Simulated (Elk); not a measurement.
# SrCl2: what the settings do to the optical spectrum, part 2 of 2

Aim: to see which settings the spectrum of SrCl2 depends on, and what each costs.

Elk 11.2.3 (patched build); DFT, LDA, all-electron APW+lo, Dirac cores, scalar-relativistic bands, independent-particle optical response without local fields.

So far. Step 9 (Functional TB-mBJ): ε∞ goes from 3.21 to 2.52, at 6.2 times the base run's time with the bands' step included (this step alone took 1 s, against 0.73 s). Step 10 (RPA with local fields, TB-mBJ): Against “functional TB-mBJ”: ε∞ goes from 2.52 to 2.17, at 4.4 times that run's time with the bands' step included (this step alone took 3.7 min, against 1 s).

## (11) Bootstrap kernel, TB-mBJ (continued)

The runs together. The Im ε by photon energy; read off at these points:

| photon energy (eV) | RPA with local fields, TB-mBJ | bootstrap kernel, TB-mBJ |
| --- | --- | --- |
| 0.50 | 0.00126 | 0.00217 |
| 1.00 | 0.00256 | 0.00442 |
| 1.50 | 0.00393 | 0.00684 |
| 2.00 | 0.00542 | 0.00952 |
| 2.50 | 0.00709 | 0.0126 |
| 3.00 | 0.00902 | 0.0163 |
| 3.50 | 0.0113 | 0.0208 |
| 4.00 | 0.0141 | 0.0266 |
| 4.50 | 0.0176 | 0.0343 |
| 5.00 | 0.0222 | 0.0452 |
| 5.50 | 0.0286 | 0.0613 |
| 6.00 | 0.0379 | 0.0873 |
| 6.50 | 0.0527 | 0.135 |
| 7.00 | 0.0794 | 0.238 |
| 7.50 | 0.143 | 0.573 |
| 8.00 | 0.491 | 3.64 |
| 8.50 | 1.41 | 7.35 |
| 8.68 | 1.74 | 8.64 |
| 9.00 | 2.87 | 4.74 |
| 9.40 | 3.68 | 3.26 |
| 9.50 | 3.56 | 2.88 |
| 10.00 | 3.07 | 2.40 |
| 10.50 | 2.58 | 1.96 |
| 11.00 | 2.09 | 1.39 |
| 11.40 | 2.19 | 1.40 |
| 11.50 | 1.89 | 1.12 |
| 12.00 | 1.03 | 0.862 |
| 12.50 | 1.19 | 1.08 |
| 13.00 | 1.07 | 1.06 |
| 13.28 | 1.32 | 1.30 |
| 13.50 | 1.19 | 1.16 |
| 14.00 | 1.14 | 1.12 |
| 14.50 | 1.14 | 1.17 |
| 15.00 | 0.996 | 0.938 |
| 15.50 | 0.936 | 0.918 |

Against “RPA with local fields, TB-mBJ”: ε∞ goes from 2.17 to 2.53, at about the same cost with the bands' step included (this step alone took 3.9 min, against 3.7 min).

## (12) Ground state with TB-mBJ and spin-orbit coupling

This step: DFT, mBJ, all-electron APW+lo, Dirac cores, scalar-relativistic bands with second-variational spin-orbit coupling, ground state (Elk 11.2.3 (patched build)).

Contents of elk.in:

```
tasks
  1
  120

xctype
  100 208 12

metagga
  .true.

nempty
  9

lorbcnd
  .true.

rgkmax
  7.0

spinorb
  .true.

cmagz
  .true.

swidth
  0.0018375

maxscl
  100

epsengy
  1e-05

sppath
  './'

avec
  0.000000000000 6.592026126838 6.592026126838
  6.592026126838 0.000000000000 6.592026126838
  6.592026126838 6.592026126838 0.000000000000

atoms
  2
  'Sr.in'
  1
  0.000000000000 0.000000000000 0.000000000000   0.000 0.000 0.000
  'Cl.in'
  2
  0.750000000000 0.750000000000 0.750000000000   0.000 0.000 0.000
  0.250000000000 0.250000000000 0.250000000000   0.000 0.000 0.000

ngridk
  6 6 6
```

Run with:

```
$ OMP_NUM_THREADS=4 elk
```

The job ended after 47 s (4 threads of Arm Neoverse N1, shared host; peak memory 0.58 GiB; 2.8 min of CPU time).

Read-outs, printed or worked out from the files:

- Fermi energy: 2.448 eV
- gap on the k-mesh: 7.510 eV
- direct gap on the mesh: 7.510 eV
- total moment: 1.42e-22 μB

With TB-mBJ and spin-orbit coupling the gap on the mesh is 7.51 eV, against 4.89 eV in the first ground state.

## (13) Spin-orbit coupling, TB-mBJ

Spin-orbit coupling splits p, d and f bands, most on heavy atoms, and doubles the states to solve for.

This step: DFT, mBJ, all-electron APW+lo, Dirac cores, scalar-relativistic bands with second-variational spin-orbit coupling, independent-particle optical response without local fields (Elk 11.2.3 (patched build)).

Edit elk.in of step 12 so:

```diff
@@ -1,4 +1,6 @@
 tasks
-  1
-  120
+  121
+
+optcomp
+  1 1
 
@@ -26,9 +28,7 @@
 swidth
-  0.0018375
+  0.0055124
 
-maxscl
-  100
-
-epsengy
-  1e-05
+wplot
+  400 100 0
+  0.0 0.58799
```

Run with:

```
$ OMP_NUM_THREADS=4 elk
```

It took 2.4 s on 4 threads; peak memory 0.08 GiB; 9.2 s of CPU time.

This step gave:

* electronic dielectric constant ε∞, mean over x, y and z (by symmetry where fewer were run): 2.521

TB-mBJ gaps from this build of Elk lie 0.1 to 0.25 eV off published all-electron values in test cases.

The runs together. Table of Im ε by photon energy; read off at these points:

| photon energy (eV) | functional TB-mBJ | spin-orbit coupling, TB-mBJ |
| --- | --- | --- |
| 0.00 | 0 | 0 |
| 0.50 | 0.00180 | 0.00180 |
| 1.00 | 0.00365 | 0.00365 |
| 1.50 | 0.00561 | 0.00562 |
| 2.00 | 0.00775 | 0.00776 |
| 2.50 | 0.0102 | 0.0102 |
| 3.00 | 0.0129 | 0.0129 |
| 3.50 | 0.0162 | 0.0163 |
| 4.00 | 0.0203 | 0.0203 |
| 4.50 | 0.0255 | 0.0255 |
| 5.00 | 0.0323 | 0.0323 |
| 5.50 | 0.0417 | 0.0418 |
| 6.00 | 0.0556 | 0.0557 |
| 6.50 | 0.0778 | 0.0780 |
| 7.00 | 0.119 | 0.119 |
| 7.50 | 0.217 | 0.218 |
| 8.00 | 0.757 | 0.764 |
| 8.50 | 2.19 | 2.21 |
| 9.00 | 4.48 | 4.47 |
| 9.20 | 5.74 | 5.72 |
| 9.24 | 5.77 | 5.72 |
| 9.50 | 5.16 | 5.14 |
| 10.00 | 4.01 | 4.00 |
| 10.50 | 3.36 | 3.34 |
| 11.00 | 2.39 | 2.40 |
| 11.50 | 1.98 | 1.99 |
| 12.00 | 1.46 | 1.46 |
| 12.50 | 1.93 | 1.94 |
| 13.00 | 1.98 | 2.00 |
| 13.24 | 2.48 | 2.45 |
| 13.50 | 2.18 | 2.18 |
| 14.00 | 2.17 | 2.15 |
| 14.50 | 2.10 | 2.07 |
| 15.00 | 1.59 | 1.60 |
| 15.50 | 1.53 | 1.54 |

Against “functional TB-mBJ”: ε∞ stays at 2.52, in 75 % of that run's time with the bands' step included (this step alone took 2.4 s, against 1 s). Some of the saving comes from restarting its ground state from the converged density.

## (14) Runs side by side

Times include the step that made the bands; memory is that of the last step alone.

Times are for 4 threads of Arm Neoverse N1, shared host. Results by setting:

| no. | run | electronic dielectric constant ε∞, mean over x, y and z (by symmetry where fewer were run) | time | memory (GiB) |
| --- | --- | --- | --- | --- |
| 1 | independent particles | 3.215 | 11 s | 0.04 |
| 2 | RPA with local fields | 2.790 | 2.4 min | 0.15 |
| 3 | bootstrap kernel | 3.251 | 2.5 min | 0.16 |
| 4 | functional PBE | 3.056 | 13 s | 0.04 |
| 5 | functional TB-mBJ | 2.521 | 66 s | 0.08 |
| 6 | RPA with local fields, TB-mBJ | 2.167 | 4.8 min | 0.21 |
| 7 | bootstrap kernel, TB-mBJ | 2.531 | 5 min | 0.21 |
| 8 | spin-orbit coupling, TB-mBJ | 2.521 | 49 s | 0.08 |

## (15) What came out

| Quantity | Value |
| --- | --- |
| electronic dielectric constant ε∞, mean over x, y and z (by symmetry where fewer were run) (independent particles) | 3.21 |

**Reading.** ε∞ moves most in “RPA with local fields, TB-mBJ” (-33 %), “functional TB-mBJ” (-22 %) and “bootstrap kernel, TB-mBJ, local fields included” (-21 %). It changes by under 1 % in “spin-orbit coupling, TB-mBJ, against functional TB-mBJ”. On the mesh the gap is 4.89 eV and the least direct gap 5.19 eV, so on this mesh the band edges lie at different points. With PBE the gap on the mesh is 5.37 eV, against 4.89 eV in the first ground state. With TB-mBJ the gap on the mesh is 7.51 eV, against 4.89 eV in the first ground state. With TB-mBJ and spin-orbit coupling the gap on the mesh is 7.51 eV, against 4.89 eV in the first ground state. Across the runs of step 14 the electronic dielectric constant ε∞, mean over x, y and z (by symmetry where fewer were run) runs from 2.17 (RPA with local fields, TB-mBJ) to 3.25 (bootstrap kernel), while the wall time spans a factor of 28. In the base spectrum excitons and phonon-assisted transitions are missing, and so are local fields; LDA gaps are as a rule too small, which pulls the onset down and ε∞ up. Long-range and bootstrap kernels model the attraction of electron and hole only roughly. In the base run the sum runs over mesh points 0.26 Å⁻¹ apart with no interpolation, so peaks are partly noise of the mesh and static values carry its error.

[Machine, clock and banner lines and Python warnings are left out of the logs.]

[Logs are printed without paths, hosts, clocks, repeated set-up lines and the standing remarks that a program may print on its own settings, such as how far it seeks lower states.]

[Hosts, paths, dates, database ids (printed as entryN), source tags and the programs' standing remarks are cut or masked in the printed files.]
